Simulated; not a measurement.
# SnO2: band edges, effective masses and transport, part 3 of 5

Aim: where do the bands of SnO2 have their extrema, how heavy are electrons and holes, and what Seebeck coefficient follows?

DFT PBEsol, scalar-relativistic, plane waves, PAW; PAW set soft_1.

So far, gap on the ground-state mesh (eV): step 2 (a first look on a coarse mesh) 1.29; step 3 (relaxing cell and atoms, k-mesh 6×4×4, smearing width 0.02 eV) 1.26. The relaxed cell has a, b, c = 4.743, 5.750, 5.247 Å (conventional setting).

## (6) Search between mesh points

An extremum need not lie on a mesh point. Small steps around each candidate give slope and curvature, and a Newton step moves towards the true extremum.

input.yaml reads:

```yaml
crystal:
  lattice:
    - [4.7425310751, 0.0, 0.0]
    - [0.0, 5.7500139114, 0.0]
    - [0.0, 0.0, 5.2474475284]
  atoms:
    - { symbol: Sn, position: [0.5, 0.6664279373, 0.75] }
    - { symbol: Sn, position: [0.0, 0.8335720627, 0.25] }
    - { symbol: Sn, position: [0.5, 0.3335720627, 0.25] }
    - { symbol: Sn, position: [0.0, 0.1664279373, 0.75] }
    - { symbol: O, position: [0.7308642067, 0.6055684364, 0.0777189199] }
    - { symbol: O, position: [0.2308642067, 0.8944315636, 0.9222810801] }
    - { symbol: O, position: [0.7691357933, 0.8944315636, 0.5777189199] }
    - { symbol: O, position: [0.2691357933, 0.6055684364, 0.4222810801] }
    - { symbol: O, position: [0.7308642067, 0.3944315636, 0.5777189199] }
    - { symbol: O, position: [0.2308642067, 0.1055684364, 0.4222810801] }
    - { symbol: O, position: [0.7691357933, 0.1055684364, 0.0777189199] }
    - { symbol: O, position: [0.2691357933, 0.3944315636, 0.9222810801] }
kpoints:
  mp_grid: { grid: [6, 4, 4] }
hamiltonian:
  xc: pbesol
  pseudopotentials: { kind: paw, paw: { folder: soft_1 }, xc_functional: pbe }
scf:
  occupations: { method: gaussian, width: 0.01 }
  n_extra_bands: 18
output:
  eigenvalues: true
  eigenstates:
    kpoints:
      - [0.4, 0.0, 0.0]
      - [0.45, 0.0, 0.0]
      - [0.4, 0.060621784, 0.0]
      - [0.4, 0.0, 0.05532328]
      - [0.435355339, 0.042866075, 0.0]
      - [0.435355339, -0.042866075, 0.0]
      - [0.435355339, 0.0, 0.039119467]
      - [0.435355339, 0.0, -0.039119467]
      - [0.4, 0.042866075, 0.039119467]
      - [0.4, 0.042866075, -0.039119467]
      - [0.35, 0.0, 0.0]
      - [0.4, -0.060621784, 0.0]
      - [0.4, 0.0, -0.05532328]
      - [0.364644661, -0.042866075, 0.0]
      - [0.364644661, 0.042866075, 0.0]
      - [0.364644661, 0.0, -0.039119467]
      - [0.364644661, 0.0, 0.039119467]
      - [0.4, -0.042866075, -0.039119467]
      - [0.4, -0.042866075, 0.039119467]
basis:
  ecutwfc: 600.0
checkpoint:
  read: start.run
  write: ck
  compress: false
  write_wavefunctions: false
  write_every: 100000
```

Launch:

```
$ dft run input.yaml --threads 4 --pin off --max-ram 16384MiB --backend cpu --events-out ev --progress --plain --runs-dir out
```

Numbers of over 12 decimals in the logs are rounded to 6 here.

The program printed:

```text
[...]
Crystal: 12 atoms, lattice volume = 143.096 Å³
Basis set: ecut = 600 eV, 4817 PW (Γ)
Bands: 70, of which v1, the nominal top of the filled ones, is band 52 counted from 1 (51 counted from 0)
Symmetry: 8 space group operations
[...]
k-points: 36 of 96
[...]
SCF iter   2: F=-28286.332992 eV  HF=-28286.332992 eV  |F-HF|=4.22e-10  |Δ(HF+E_count)|=   1.08e-7  Δρ=6.99e-7  dr2=5.60e-10  ethr=1.00e-12  ⟨swp⟩=6.4  Hψ=9673  notcnv=0
SCF 1 converged in 2 iterations: F = -28286.332992 eV  dr2 = 5.60e-10
[...]
SCF converged after 2 iterations
Free energy (F): -28286.332992 eV
[...]
Internal energy: -28286.332992 eV  (E = F + TS)
E sigma→0 (E₀):  -28286.332992 eV
Fermi energy:    9.748987 eV
[...]
--- Band table (eV; the first three rows and the last of 36) ---
  k-point 0: bands = [... 48 lower, 8.5420, 8.9601, 9.0082, 9.1170, 10.3810, 15.1922, 15.2551, 15.7888, ... 14 higher]
  k-point 1: bands = [... 48 lower, 8.5529, 8.9557, 8.9866, 9.0110, 11.6481, 14.8171, 15.1712, 15.6445, ... 14 higher]
  k-point 2: bands = [... 48 lower, 8.8873, 8.8873, 8.9520, 8.9520, 13.4684, 13.4684, 15.2004, 15.2004, ... 14 higher]
  k-point 35: bands = [... 48 lower, 8.7632, 8.7632, 8.7632, 8.7632, 14.4468, 14.4468, 14.4468, 14.4468, ... 14 higher]
```

Wall time 11 s (4 threads of Arm Neoverse V1, shared host); peak memory 1 GiB.

## (7) Locating the extrema

input.yaml, the sections that differ from step 6:

```yaml
output:
  eigenvalues: true
  eigenstates:
    kpoints:
      - [0.389104516, 0.0, 0.0]
      - [0.405771183, 0.0, 0.0]
      - [0.389104516, 0.020207261, 0.0]
      - [0.389104516, 0.0, 0.018441093]
      - [0.400889629, 0.014288692, 0.0]
      - [0.400889629, -0.014288692, 0.0]
      - [0.400889629, 0.0, 0.013039822]
      - [0.400889629, 0.0, -0.013039822]
      - [0.389104516, 0.014288692, 0.013039822]
      - [0.389104516, 0.014288692, -0.013039822]
      - [0.372437849, 0.0, 0.0]
      - [0.389104516, -0.020207261, 0.0]
      - [0.389104516, 0.0, -0.018441093]
      - [0.377319403, -0.014288692, 0.0]
      - [0.377319403, 0.014288692, 0.0]
      - [0.377319403, 0.0, -0.013039822]
      - [0.377319403, 0.0, 0.013039822]
      - [0.389104516, -0.014288692, -0.013039822]
      - [0.389104516, -0.014288692, 0.013039822]
# crystal, kpoints, hamiltonian, scf, basis, checkpoint: as in step 6
```

The program printed:

```text
[...]
Crystal: 12 atoms, lattice volume = 143.096 Å³
Basis set: ecut = 600 eV, 4817 PW (Γ)
Bands: 70, of which v1, the nominal top of the filled ones, is band 52 counted from 1 (51 counted from 0)
Symmetry: 8 space group operations
[...]
k-points: 36 of 96
[...]
--- Band table (eV; the first three rows and the last of 36) ---
  k-point 0: bands = [... 48 lower, 8.5420, 8.9601, 9.0082, 9.1170, 10.3810, 15.1922, 15.2551, 15.7888, ... 14 higher]
  k-point 1: bands = [... 48 lower, 8.5529, 8.9557, 8.9866, 9.0110, 11.6481, 14.8171, 15.1712, 15.6445, ... 14 higher]
  k-point 2: bands = [... 48 lower, 8.8873, 8.8873, 8.9520, 8.9520, 13.4684, 13.4684, 15.2004, 15.2004, ... 14 higher]
  k-point 35: bands = [... 48 lower, 8.7632, 8.7632, 8.7632, 8.7632, 14.4468, 14.4468, 14.4468, 14.4468, ... 14 higher]
[key lines of the parts left out:]
SCF converged after 2 iterations
Free energy (F): -28286.332992 eV
Fermi energy:    9.748987 eV
```

It took 11 s on 4 threads; peak memory 1 GiB; 43 s of CPU time.

## (8) Effective masses

The curvature is taken from levels at small steps around each extremum, in 13 directions and at two step lengths.

input.yaml, the sections that differ from step 7:

```yaml
output:
  eigenvalues: true
  eigenstates:
    kpoints:
      - [0.0, 0.0, 0.0]
      - [0.006038378, 0.0, 0.0]
      - [0.0, 0.007321145, 0.0]
      - [0.0, 0.0, 0.006681258]
      - [0.004269778, 0.005176831, 0.0]
      - [0.004269778, -0.005176831, 0.0]
      - [0.004269778, 0.0, 0.004724363]
      - [0.004269778, 0.0, -0.004724363]
      [... 151 more points cut here ...]
# crystal, kpoints, hamiltonian, scf, basis, checkpoint: as in step 7
```

The program printed:

```text
[...]
Crystal: 12 atoms, lattice volume = 143.096 Å³
Basis set: ecut = 600 eV, 4817 PW (Γ)
Bands: 70, of which v1, the nominal top of the filled ones, is band 52 counted from 1 (51 counted from 0)
Symmetry: 8 space group operations
[...]
k-points: 36 of 96
[...]
SCF iter   2: F=-28286.332992 eV  HF=-28286.332992 eV  |F-HF|=4.22e-10  |Δ(HF+E_count)|=   1.08e-7  Δρ=6.99e-7  dr2=5.60e-10  ethr=1.00e-12  ⟨swp⟩=6.4  Hψ=9673  notcnv=0
SCF 1 converged in 2 iterations: F = -28286.332992 eV  dr2 = 5.60e-10
[...]
SCF converged after 2 iterations
Free energy (F): -28286.332992 eV
[...]
Internal energy: -28286.332992 eV  (E = F + TS)
E sigma→0 (E₀):  -28286.332992 eV
Fermi energy:    9.748987 eV
[...]
--- Band table (eV; the first three rows and the last of 36) ---
  k-point 0: bands = [... 48 lower, 8.5420, 8.9601, 9.0082, 9.1170, 10.3810, 15.1922, 15.2551, 15.7888, ... 14 higher]
  k-point 1: bands = [... 48 lower, 8.5529, 8.9557, 8.9866, 9.0110, 11.6481, 14.8171, 15.1712, 15.6445, ... 14 higher]
  k-point 2: bands = [... 48 lower, 8.8873, 8.8873, 8.9520, 8.9520, 13.4684, 13.4684, 15.2004, 15.2004, ... 14 higher]
  k-point 35: bands = [... 48 lower, 8.7632, 8.7632, 8.7632, 8.7632, 14.4468, 14.4468, 14.4468, 14.4468, ... 14 higher]
```

It took 38 s on 4 threads; peak memory 1.6 GiB; 2.5 min of CPU time.

This step gave:

* gap: 1.254 eV
* least direct gap at the extrema: 1.264 eV

Principal masses from central differences at 0.008 and 0.03 1/Å; none where several bands meet, where no mass tensor could be fitted or where the gap at the point is too small for a parabola. Band extrema:

```
      band     point      k1  k2  k3  valleys in the zone  degeneracy  E - E_VBM (eV)  direct gap there (eV)  m1 (m_e)  m2 (m_e)  m3 (m_e)  DOS mass of one valley (m_e)  conductivity mass (m_e)  non-parabolicity (1/eV)
conduction         Γ       0   0   0                    1           1           1.254                  1.264     0.172     0.173     0.174                         0.173                    0.173                        -
   valence  Γ-X 0.78  0.3891   0   0                    2           1               0                  3.656      1.32      1.83      15.9                          3.37                      2.2                        -
   valence         Γ       0   0   0                    1           1         -0.0096                  1.264     0.936      1.25      6.69                          1.99                     1.49                        -
```

Cartesian directions of the cell. Directional masses, by row:

```
      band     point  branch from the edge  offset from the edge (eV)  m along 100 (m_e)  m along 010 (m_e)  m along 001 (m_e)  m along 110 (m_e)  m along 101 (m_e)  m along 011 (m_e)  m along 111 (m_e)
conduction         Γ                     1                          0              0.172              0.175              0.173              0.173              0.172              0.173              0.173
   valence  Γ-X 0.78                     1                          0               1.83               1.32               15.8               1.53               3.28               2.44               2.19
   valence         Γ                     1                          0               5.94               1.26              0.917               2.07               1.69               1.07                1.5
   valence         Γ                     2                     0.1088              0.259                  -                  -              0.527              0.521                  -              0.802
```

The band alignment (eV, zero at the valence-band maximum):

```
                  energy (eV)
    conduction Γ         1.25
valence Γ-X 0.78         0.00
       valence Γ        -0.01
       valence Γ        -0.12
```

The refined gap is 1.254 eV, 10 meV under the value on the ground-state mesh, which misses an extremum.

(Continued in part 4 of 5.)

[Launcher and loader lines and one remark on files are left out of these logs.]

[Logs are printed without paths, hosts, clocks, repeated set-up lines and the standing remarks that a program may print on its own settings, such as how far it seeks lower states.]

[Hosts, paths, dates, database ids (printed as entryN), source tags and the programs' standing remarks are cut or masked in the printed files.]
